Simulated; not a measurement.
# Quasiparticle gap of MoS2 (layers cut from the bulk crystal)

How far does one-shot GW move the PBEsol gap of MoS2 (layers cut from the bulk crystal)?

Method: PBEsol, then G0W0 on it, plane waves, PAW.

## (1) The structure

The cell holds 6 atoms: 4 S and 2 Mo. Its edges and angles: a = 3.160 Å, b = 3.160 Å, c = 45.700 Å, α = 90.0°, β = 90.0°, γ = 120.0°. It derives from MoS2. Regions: layer 1, 3 atoms (2 S and 1 Mo); layer 2, 3 atoms (2 S and 1 Mo). Vacuum lies along c.

The start is a generated structure, not a measured one. At the settings of the band run the largest force is still 0.10 eV/Å. The default PAW set here is soft_2. Its files were made with PBE. The Coulomb interaction is cut off across the vacuum.

## (2) Relaxing the structure

The structure is relaxed first.

This step: DFT, PBEsol-D3(BJ), plane waves, PAW.

The input, input.yaml:

```yaml
crystal:
  lattice:
    - [3.1599999999, 0.0, 0.0]
    - [-1.58, 2.7366402759, 0.0]
    - [0.0, 0.0, 45.7]
  atoms:
    - { symbol: S, position: [0.75000033, 0.24999967, 0.3990027351] }
    - { symbol: Mo, position: [0.08333367, 0.91666633, 0.4326460645] }
    - { symbol: S, position: [0.75000033, 0.24999967, 0.4664239645] }
    - { symbol: S, position: [0.08333367, 0.91666633, 0.5335760355] }
    - { symbol: Mo, position: [0.416667, 0.583333, 0.5672193649] }
    - { symbol: S, position: [0.08333367, 0.91666633, 0.6009972649] }
  periodic: [true, true, false]
kpoints:
  mp_grid: { grid: [9, 9, 1] }
hamiltonian:
  xc: pbesol
  dispersion: d3bj
scf:
  occupations: { method: fermi_dirac, width: 0.02 }
relax:
  f_tol: 0.01
  max_steps: 100
  cell: {}
output:
  write_density: true
  write_potential: true
  elf: true
  volumetric_format: npy
```

Launch:

```console
dft run input.yaml --threads 3 --pin off --max-ram 92160MiB --backend cuda --events-out ev --progress --plain --runs-dir out --devices 1 --max-vram 13GiB
```

Numbers of over 12 decimals in the logs are rounded to 6 here.

What it wrote:

```text
GPUs: using 1 of 1 available (devices: 1).
Engine: dft, x86_64-unknown-linux-gnu
Pseudopotentials: kind: paw
Pseudopotential: S, paw, valence charge 6, recommended cutoff 420 eV (normal), S.paw
Pseudopotential: Mo, paw, valence charge 14, recommended cutoff 420 eV (normal), Mo.paw
Functional definition: PBEsol
  exchange = pbesol_x
  correlation = pbesol_c
device memory: the entry about to start is reckoned to put 2.7 GiB on a device that reports 37.7 GiB free (of which the cap on the GPU budget leaves the run 13.0 GiB)
GPU FFT provider: cuFFT
GPU libraries: cuBLAS 13.8.2, cuFFT 12.4.0, cuSOLVER 12.3.4
Crystal: 6 atoms, lattice volume = 395.204 Å³
Basis set: ecut = 420 eV, 7629 PW (Γ), exchange–correlation on 48×48×640 points (8 copies of the dense FFT grid, shifted against one another)
Bands: 32, of which v1, the nominal top of the filled ones, is band 26 counted from 1 (25 counted from 0)
Symmetry: 6 space group operations
Space group: P3m1 (ITA 156), of the structure as read, at distance tolerance 7.3e-5 Å
k-points: 12 of 81 (time reversal used)
Non-local potential: S, projectors of the file, l = 0: 2, l = 1: 2, l = 2: 2
Non-local potential: Mo, projectors of the file, l = 0: 3, l = 1: 2, l = 2: 2, l = 3: 1
PAW form: soft (Blöchl's): semilocal exchange-correlation on the pseudo side does not see the compensation charge
PAW frozen core: S, regenerated for the run's functional, and the local potential with it (the file was generated under x = pbe(κ = 0.804, μ = 0.219515), c = pbe(β = 0.066725))
PAW frozen core: Mo, regenerated for the run's functional, and the local potential with it (the file was generated under x = pbe(κ = 0.804, μ = 0.219515), c = pbe(β = 0.066725))
PAW one-centre angular grid: S, 110 points (default); XC on 64 Gauss nodes
PAW one-centre angular grid: Mo, 590 points (default); XC on 64 Gauss nodes
Initial density: superposition of atomic densities (neutral atoms: chi_scale 0, normalization atom), corrected by the library's trained network
Initial wavefunctions: pseudopotential atomic-orbital guess
GPU buffer pool allocated for 184320 grid points (all kernels)
GPU transforms: local potential and band sums: pruned to the plane-wave sphere, on 24×24×320
Functional: x = pbesol(κ = 0.804, μ = 0.123457), c = pbesol(β = 0.046)
SCF iter   1: F=—  HF=-13342.116377 eV  |F-HF|=—  |Δ(HF+E_count)|=         —  Δρ=3.76e-3  dr2=9.88e-2  ethr=1.77e-3  ⟨swp⟩=16.5  Hψ=3155  notcnv=0
preconditioner: auto → Resta (q_TF=auto, 1.946 Å⁻¹)  ε∞=3.1  [insulator: Δε(μ)=1.073 eV  Ē_g=7.818 eV  σ=0.020 eV  W_gap=1.00  n_scr=28 (ndim 8)  ℏωp=11.2 eV  f_vac=0.717  D(μ)=0.00/eV (n_scr^D=0)  ε∞_Penn≈3.1  vacuum switching on, ρ_ref=4.4e-3 e/Å³]
SCF iter   2: F=—  HF=-13342.123722 eV  |F-HF|=—  |Δ(HF+E_count)|=   7.35e-3  Δρ=2.58e-3  dr2=8.65e-2  ethr=1.90e-4  ⟨swp⟩=4.8  Hψ=1029  notcnv=0
SCF iter   3: F=—  HF=-13342.115472 eV  |F-HF|=—  |Δ(HF+E_count)|=   8.25e-3  Δρ=1.44e-3  dr2=3.56e-3  ethr=1.66e-4  ⟨swp⟩=2.8  Hψ=613  notcnv=0
SCF iter   4: F=—  HF=-13342.119448 eV  |F-HF|=—  |Δ(HF+E_count)|=   3.98e-3  Δρ=7.92e-4  dr2=5.80e-3  ethr=6.86e-6  ⟨swp⟩=3.5  Hψ=994  notcnv=0
SCF iter   5: F=—  HF=-13342.118767 eV  |F-HF|=—  |Δ(HF+E_count)|=   6.81e-4  Δρ=2.56e-4  dr2=5.39e-4  ethr=6.86e-6  ⟨swp⟩=2.8  Hψ=657  notcnv=0
SCF iter   6: F=—  HF=-13342.118754 eV  |F-HF|=—  |Δ(HF+E_count)|=   1.39e-5  Δρ=1.33e-4  dr2=1.48e-4  ethr=1.04e-6  ⟨swp⟩=3.1  Hψ=861  notcnv=0
SCF iter   7: F=—  HF=-13342.118737 eV  |F-HF|=—  |Δ(HF+E_count)|=   1.62e-5  Δρ=7.35e-5  dr2=4.68e-5  ethr=2.85e-7  ⟨swp⟩=2.1  Hψ=566  notcnv=0
SCF iter   8: F=—  HF=-13342.118766 eV  |F-HF|=—  |Δ(HF+E_count)|=   2.90e-5  Δρ=1.28e-5  dr2=4.48e-6  ethr=9.00e-8  ⟨swp⟩=3.3  Hψ=783  notcnv=0
SCF iter   9: F=—  HF=-13342.118766 eV  |F-HF|=—  |Δ(HF+E_count)|=   2.79e-7  Δρ=1.27e-5  dr2=1.35e-6  ethr=8.61e-9  ⟨swp⟩=2.9  Hψ=662  notcnv=0
SCF iter  10: F=—  HF=-13342.118766 eV  |F-HF|=—  |Δ(HF+E_count)|=   2.12e-7  Δρ=4.04e-6  dr2=1.94e-7  ethr=2.59e-9  ⟨swp⟩=3.1  Hψ=798  notcnv=0
SCF iter  11: F=-13342.118766 eV  HF=-13342.118766 eV  |F-HF|=8.31e-8  |Δ(HF+E_count)|=   1.11e-8  Δρ=3.11e-6  dr2=9.25e-8  ethr=1.92e-10  ⟨swp⟩=15.3  Hψ=3973  notcnv=0
SCF 1 converged in 11 iterations: F = -13342.118766 eV  dr2 = 9.25e-8
  greatest PAW one-centre occupation: 0.999 electrons in one spin orbital (limit 2), on the Mo atom at site 1 (counted from 0), in its partial waves of l = 0
relax step   1: F+E_penalty+E_count = -13342.11876576 eV  Δ(F+E_penalty+E_count) = +0.000e0 eV  max|allowed force component| = 2.951e-1 eV/Å  Δτ_max = 0.0000 Å  P = -4.485 N/m  Ω = 395.204 Å³  fix = [c, alpha, beta]  reactions: c -0.000 N/m  (11 SCF iters, dr2 threshold 1.00e-7 eV, accepted)
[...]
relax step   2: F+E_penalty+E_count = -13342.16110164 eV  Δ(F+E_penalty+E_count) = -4.234e-2 eV  max|allowed force component| = 4.285e-1 eV/Å  Δτ_max = 0.1933 Å  P = +2.308 N/m  Ω = 376.061 Å³  energy of the carried Pulay correction = +4.263e-4 eV  fix = [c, alpha, beta]  reactions: c +0.000 N/m  (10 SCF iters, dr2 threshold 6.00e-7 eV, accepted)
[...]
relax step   3: F+E_penalty+E_count = -13342.19841570 eV  Δ(F+E_penalty+E_count) = -3.731e-2 eV  max|allowed force component| = 2.561e-2 eV/Å  Δτ_max = 0.0450 Å  P = -0.166 N/m  Ω = 384.313 Å³  energy of the carried Pulay correction = +2.399e-4 eV  fix = [c, alpha, beta]  reactions: c -0.000 N/m  (9 SCF iters, dr2 threshold 6.00e-7 eV, accepted)
[...]
relax step   4: F+E_penalty+E_count = -13342.19873887 eV  Δ(F+E_penalty+E_count) = -3.232e-4 eV  max|allowed force component| = 1.278e-2 eV/Å  Δτ_max = 0.0283 Å  P = -0.002 N/m  Ω = 384.353 Å³  energy of the carried Pulay correction = +2.391e-4 eV  fix = [c, alpha, beta]  reactions: c -0.000 N/m  (10 SCF iters, dr2 threshold 4.10e-8 eV, accepted)
[...]
relax step   5: F+E_penalty+E_count = -13342.19888579 eV  Δ(F+E_penalty+E_count) = -1.469e-4 eV  max|allowed force component| = 4.330e-3 eV/Å  Δτ_max = 0.0098 Å  P = +0.020 N/m  Ω = 384.259 Å³  energy of the carried Pulay correction = +2.412e-4 eV  fix = [c, alpha, beta]  reactions: c +0.000 N/m  (10 SCF iters, dr2 threshold 1.02e-8 eV, accepted)
[...]
relax step   6: F+E_penalty+E_count = -13342.19865280 eV  Δ(F+E_penalty+E_count) = +2.330e-4 eV  max|allowed force component| = 4.380e-3 eV/Å  Δτ_max = 0.0000 Å  P = +0.020 N/m  Ω = 384.259 Å³  fix = [c, alpha, beta]  reactions: c +0.000 N/m  stress off target by 2.00e-2 N/m on what of the cell is left free  SCF on the basis re-selected at this cell (its energy is not comparable with the rows above)  (8 SCF iters)
basis re-selected at this cell: Δ(F+E_penalty+E_count) = +2.330e-4 eV, ΔP = -0.000 N/m vs the last step (what re-selecting the basis moved, of the pressure what is left beyond the Pulay correction that the steps carried, after the strain that the cell walked since its last selection, with what the two solves' SCF thresholds leave and, on support functions, any second-order correction that the steps lacked; it is no m [...]
SCF converged after 8 iterations
Free energy (F): -13342.198653 eV
Harris-Foulkes:  -13342.198653 eV  (|F-HF|=1.89e-10)
Internal energy: -13342.198653 eV  (E = F + TS)
E sigma→0 (E₀):  -13342.198653 eV
Fermi energy:    -4.712897 eV
--- Per-component energies (eV) ---
  E_band       = -1154.578891
  E_kinetic    = 1316.570455
  E_local      = -230719.880048  (includes V_loc(G=0)·N_el)
  E_nonlocal   = 403.139441
  E_hartree    = 114483.255087
  E_xc         = -752.920615
  E_vxc        = -811.201657  (∫ρ·V_xc dr)
  E_paw        = -8624.024030  (= ΣΔE_a)
  E_vpaw       = -309.717179  (= ΣTr[D̂ρ^β])
  E_aug_tail   = 0.000065  (compensation charges beyond the density's cutoff)
  E_ewald      = 110552.935860
  E_disp       = -1.941264  (pairwise vdW)
  E_core_change = 0.666396  (= ΣΔE_core)
  E_smearing   = -0.000000  (= −TS)
  E_closure    = -0.000000  (closes the sum)
  Σ components = -13342.198653   (vs F -13342.198653, Δ=0.00e0)
--- Forces (eV/Å), atoms counted from 1 ---
  atom   1  S      0.00000000     0.00000000    -0.00299332
  atom   2  Mo    -0.00000000     0.00000000     0.00081830
  atom   3  S     -0.00000000     0.00000000     0.00213794
  atom   4  S      0.00000000    -0.00000000    -0.00437991
  atom   5  Mo    -0.00000000    -0.00000000     0.00376807
  atom   6  S      0.00000000     0.00000000     0.00064909
  max |Σ_I F_I| component: 1.69e-7 eV/Å
--- 2D stress c σ (N/m, compression-positive) ---
        0.019974      -0.000000       0.000000
       -0.000000       0.019974       0.000000
        0.000000       0.000000       0.000000
  P = ½ c Tr σ = 0.0200 N/m
--- Band table (eV; the first three rows and the last of 12) ---
  k-point 0: bands = [... 22 lower, -7.3258, -7.1940, -6.3161, -5.2193, -3.1083, -3.1083, -2.9708, -2.9708, ... 2 higher]
  k-point 1: bands = [... 22 lower, -7.2448, -6.7743, -6.3383, -5.5757, -3.2865, -3.2612, -3.1606, -3.1112, ... 2 higher]
  k-point 2: bands = [... 22 lower, -7.4616, -6.9575, -6.6865, -6.4544, -3.9054, -3.5047, -3.4570, -3.2543, ... 2 higher]
  k-point 11: bands = [... 22 lower, -8.2939, -8.0266, -6.0087, -5.8765, -4.1066, -4.0040, -3.0630, -3.0041, ... 2 higher]
--- Relaxed structure (5 steps of the walk, 5 accepted, 1 SCFs on fresh bases) ---
  F+E_penalty+E_count = -13342.19865280 eV   max|allowed force component| = 4.380e-3 eV/Å   (the final SCF, on the basis selected at the relaxed cell)
  cell:  # Å, volume = 384.2587 Å³
    - [3.115935, 2.8464942959909187e-11, 0]
    - [-1.557968, 2.698479, 0]
    - [0, 0, 45.7]
  atoms:
    - { symbol: S, position: [0.750000, 0.25, 0.402226] }
    - { symbol: Mo, position: [0.083333, 0.916667, 0.436417] }
    - { symbol: S, position: [0.750000, 0.25, 0.470591] }
    - { symbol: S, position: [0.083333, 0.916667, 0.529386] }
    - { symbol: Mo, position: [0.416667, 0.583333, 0.563508] }
    - { symbol: S, position: [0.083333, 0.916667, 0.597737] }
```

Wall time 21 s (1 × NVIDIA H100 80GB HBM3 (shared by 6 runs) with 3 threads of AMD EPYC 7R13 (Zen 3), shared host); peak memory 1 GiB.

Relaxation path:

| step | energy less that of the first step (eV) | largest force component (eV/Å) | volume (Å³) |
| --- | --- | --- | --- |
| 1 | 0.0000 | 0.2951 | 395.20 |
| 2 | -0.0423 | 0.4285 | 376.06 |
| 3 | -0.0796 | 0.0256 | 384.31 |
| 4 | -0.0800 | 0.0128 | 384.35 |
| 5 | -0.0801 | 0.0043 | 384.26 |
| 6* | -0.0799 | 0.0044 | 384.26 |

Relaxation steps marked * repeat the geometry before them on a plane-wave basis chosen anew for their cell, so energy and pressure can jump there.

The run keeps the 6 symmetry operations that it works with, so distortions that break them were not tested.

| cell as run | before | after | change |
| --- | --- | --- | --- |
| a (Å) | 3.160 | 3.116 | -1.4 % |
| b (Å) | 3.160 | 3.116 | -1.4 % |

The atoms that moved most (Å, along periodic axes as changes of fractional coordinates times the final cell, across vacuum about the mean position):

| atom | dx | dy | dz | length |
| --- | --- | --- | --- | --- |
| S4 | 0.000 | 0.000 | -0.191 | 0.191 |
| S3 | 0.000 | 0.000 | 0.190 | 0.190 |
| Mo2 | 0.000 | 0.000 | 0.172 | 0.172 |
| Mo5 | 0.000 | 0.000 | -0.170 | 0.170 |
| S6 | 0.000 | 0.000 | -0.149 | 0.149 |
| S1 | 0.000 | 0.000 | 0.147 | 0.147 |

Final coordinates:

```xyz
6
Lattice="3.1159 0.0000 0.0000 -1.5580 2.6985 0.0000 0.0000 0.0000 45.7000" Properties=species:S:1:pos:R:3
S     1.9475    0.6746   18.3817
Mo   -1.1685    2.4736   19.9443
S     1.9475    0.6746   21.5060
S    -1.1685    2.4736   24.1929
Mo    0.3895    1.5741   25.7523
S    -1.1685    2.4736   27.3166
```

The program's warnings for this run: band table not solved further.

## (3) The PBEsol band structure

Levels along a band path and on the mesh show where this functional puts the band edges.

This step: DFT, PBEsol, plane waves, PAW.

The cell differs from the one that the last finished run ended in (c 45.700 → 41.100 Å).

The input, input.yaml:

```yaml
crystal:
  lattice:
    - [3.1159354134, 0.0, 0.0]
    - [-1.5579677067, 2.6984792245, 0.0]
    - [0.0, 0.0, 41.1]
  atoms:
    - { symbol: S, position: [0.75, 0.25, 0.3913035807] }
    - { symbol: Mo, position: [0.0833333333, 0.9166666667, 0.4293211698] }
    - { symbol: S, position: [0.75, 0.25, 0.4673199411] }
    - { symbol: S, position: [0.0833333333, 0.9166666667, 0.5326951637] }
    - { symbol: Mo, position: [0.4166666667, 0.5833333333, 0.5706364349] }
    - { symbol: S, position: [0.0833333333, 0.9166666667, 0.6086964193] }
  periodic: [true, true, false]
kpoints:
  mp_grid: { grid: [9, 9, 1] }
  band_path:
    path:
      - [0, 0, 0]
      - [0.5, 0, 0]
      - [0.3333333333333, 0.3333333333333, 0]
      - [0, 0, 0]
    npoints: 10
hamiltonian:
  xc: pbesol
scf:
  occupations: { method: fermi_dirac, width: 0.02 }
  n_extra_bands: 6
output:
  eigenvalues: true
  forces: true
  stress: true
  write_density: true
  write_potential: true
  elf: true
  volumetric_format: npy
```

What it wrote:

```text
[...]
GPUs: using 1 of 1 available (devices: 1).
[...]
GPU FFT provider: cuFFT
GPU libraries: cuBLAS 13.8.2, cuFFT 12.4.0, cuSOLVER 12.3.4
Crystal: 6 atoms, lattice volume = 345.581 Å³
Basis set: ecut = 420 eV, 6701 PW (Γ), exchange–correlation on 48×48×576 points (8 copies of the dense FFT grid, shifted against one another)
Bands: 32, of which v1, the nominal top of the filled ones, is band 26 counted from 1 (25 counted from 0)
Symmetry: 6 space group operations
[...]
k-points: 12 of 81 (time reversal used)
[...]
GPU buffer pool allocated for 165888 grid points (all kernels)
[...]
SCF iter   1: F=—  HF=-13340.256345 eV  |F-HF|=—  |Δ(HF+E_count)|=         —  Δρ=4.00e-3  dr2=1.22e-1  ethr=1.77e-3  ⟨swp⟩=15.8  Hψ=3171  notcnv=0
[...]
SCF iter  11: F=-13340.257385 eV  HF=-13340.257385 eV  |F-HF|=3.11e-8  |Δ(HF+E_count)|=   3.69e-8  Δρ=2.00e-6  dr2=4.40e-8  ethr=1.92e-10  ⟨swp⟩=24.8  Hψ=6011  notcnv=0
SCF 1 converged in 11 iterations: F = -13340.257385 eV  dr2 = 4.40e-8
[...]
NSCF: frozen V_eff on 31 k-points
WARN: The output density's exchange-correlation potential varies sharply where the density is thin. Do not read a vacuum level from v_tot or v_xc, or from such a field of the output density. On a cell that repeats whose density bears no net charge and no dipole along the vacuum's axis use v_es (v_loc + v_h of the components); under efield.dipole_correction with no amplitude use v_es + v_field, which holds any externa [...]
SCF converged after 11 iterations
Free energy (F): -13340.257385 eV
[...]
Internal energy: -13340.257385 eV  (E = F + TS)
E sigma→0 (E₀):  -13340.257385 eV
Fermi energy:    -4.713171 eV
[...]
--- Forces (eV/Å), atoms counted from 1 ---
  atom   1  S     -0.00000000     0.00000000    -0.07991019
  atom   2  Mo     0.00000000     0.00000000    -0.09775701
  atom   3  S      0.00000000     0.00000000    -0.03317265
  atom   4  S      0.00000000     0.00000000     0.03182020
  atom   5  Mo     0.00000000     0.00000000     0.10147568
  atom   6  S      0.00000000     0.00000000     0.07758822
  max |Σ_I F_I| component: 4.43e-5 eV/Å
--- 2D stress c σ (N/m, compression-positive) ---
        3.817437       0.000000       0.000000
        0.000000       3.817437       0.000000
        0.000000       0.000000       0.000000
  P = ½ c Tr σ = 3.8174 N/m
--- Band table (eV; the first three rows and the last of 12) ---
  k-point 0: bands = [... 22 lower, -7.3261, -7.1943, -6.3164, -5.2196, -3.1086, -3.1086, -2.9711, -2.9711, ... 2 higher]
  k-point 1: bands = [... 22 lower, -7.2451, -6.7746, -6.3386, -5.5760, -3.2867, -3.2615, -3.1609, -3.1114, ... 2 higher]
  k-point 2: bands = [... 22 lower, -7.4619, -6.9578, -6.6868, -6.4547, -3.9056, -3.5050, -3.4573, -3.2546, ... 2 higher]
  k-point 11: bands = [... 22 lower, -8.2942, -8.0269, -6.0089, -5.8768, -4.1069, -4.0043, -3.0633, -3.0045, ... 2 higher]
```

Elapsed: 12 s, on 1 × NVIDIA H100 80GB HBM3 (shared by 6 runs) with 3 threads; peak memory 1 GiB.

Reading the cycles: dr2 is the Hartree energy of the density residual (eV), the measure of convergence; HF is the Harris–Foulkes estimate of the energy, which meets the free energy F at convergence.

This step gave:

```
filled bands                    : 26
gap                             : 0.9922 eV
valence top at                  : Γ
conduction bottom at            : k = (0.167, 0.167, 0.000)
least direct gap                : 1.770 eV
cell height                     : 41.10 Å
thickness between outer atoms   : 8.935 Å
ionisation potential (top face) : 5.278 eV
electron affinity (top face)    : 4.286 eV
```

Over mesh and path the gap is 0.992 eV, from k = Γ to k = (0.167, 0.167, 0.000). The least direct gap found is 1.770 eV, at k = (0.333, 0.333, 0.000). On the 9×9×1 mesh alone the same run gives 1.063 eV, so that mesh misses an edge of PBEsol: 1.063 − 0.992 = +0.071 eV. The program's warnings for this run: xc potential rough in thin density.

The electronic bands at the labelled points (eV, zero at the top of the highest nominally filled band):

| point | band 23 | band 24 | band 25 | band 26 | band 27 | band 28 | band 29 | band 30 |
| --- | --- | --- | --- | --- | --- | --- | --- | --- |
| Γ | -2.11 | -1.97 | -1.10 | 0.00 | 2.11 | 2.11 | 2.25 | 2.25 |
| halfway | -2.36 | -1.85 | -1.62 | -1.42 | 1.28 | 1.64 | 1.78 | 1.88 |
| M | -1.70 | -1.50 | -1.47 | -1.34 | 1.70 | 1.82 | 2.14 | 2.35 |
| halfway | -2.77 | -2.56 | -1.10 | -0.95 | 1.57 | 1.67 | 2.41 | 2.61 |
| K | -3.07 | -2.81 | -0.79 | -0.66 | 1.11 | 1.22 | 2.16 | 2.22 |
| halfway | -1.90 | -1.67 | -1.59 | -1.50 | 0.99 | 1.44 | 1.85 | 1.88 |
| Γ | -2.11 | -1.97 | -1.10 | 0.00 | 2.11 | 2.11 | 2.25 | 2.25 |

Valence density in the ca plane at fractional y = 0.917, with atoms of Mo and S within 0.2 Å of it. It is the smooth field of the valence electrons, not physical close to the nuclei.

Values in e/Å³, 5 rows by 16 columns, each cell a mean:
```
0.0 0.0 0.0 0.0 0.0 0.0 0.1 0.3 1.7 1.7 0.3 0.1 0.5 0.9 0.4 0.6
0.0 0.0 0.0 0.0 0.0 0.0 0.2 0.5 0.4 0.4 0.5 0.2 0.1 0.3 0.6 0.4
0.0 0.0 0.0 0.0 0.0 0.0 0.2 0.5 0.4 0.4 0.5 0.2 0.2 0.4 0.6 0.5
0.0 0.0 0.0 0.0 0.0 0.0 0.1 0.3 2.2 2.1 0.3 0.1 0.6 0.9 0.4 0.6
0.0 0.0 0.0 0.0 0.0 0.0 0.0 0.2 4.2 4.0 0.2 0.1 0.8 0.7 0.4 0.7
```
Columns run along c (16.0 Å, from fractional 0.22 to 0.60 of the cell), rows up along a (3.1 Å). Atoms in or near the plane, at fractional coordinates: Mo at (0.43, 0.08), S at (0.53, 0.08).

Electrostatic potential energy in the ca plane at fractional y = 0.917, with atoms of Mo and S within 0.2 Å of it. With pseudopotentials it is smooth inside the atoms' cores, unlike the true potential.

Ten even steps from '0' (-49 eV) to '9' (0 eV), each cell a mean:
```
99999999999999999999985100378999996212688874
99999999999999999998887655788899998777877788
99999999999999999987778888887789999998865578
99999999999999999987778888887789999998864578
99999999999999999998888766788889999878876778
99999999999999999999985100378999997323788875
99999999999999999999982000068999984121488872
99999999999999999999972000068999983121488861
```
Columns run along c (16.0 Å, from fractional 0.22 to 0.60 of the cell; values clipped at the 3rd and 97th percentile), rows up along a (3.1 Å). Atoms in or near the plane, at fractional coordinates: Mo at (0.43, 0.08), S at (0.53, 0.08).

(Part 1 of 2 ends here.)

[Paths, hosts, dates, memory and timing lines, banners, echoed tables and standing remarks are left out of the program output.]

[Logs are printed without paths, hosts, clocks, repeated set-up lines and the standing remarks that a program may print on its own settings, such as how far it seeks lower states.]

[Runs of the session that timed out or met a known fault of the program may be left out.]

[Cells called generated may have been cut or substituted from an entry of the Crystallography Open Database or the Materials Project.]

[Hosts, paths, dates, database ids (printed as entryN), source tags and the programs' standing remarks are cut or masked in the printed files.]
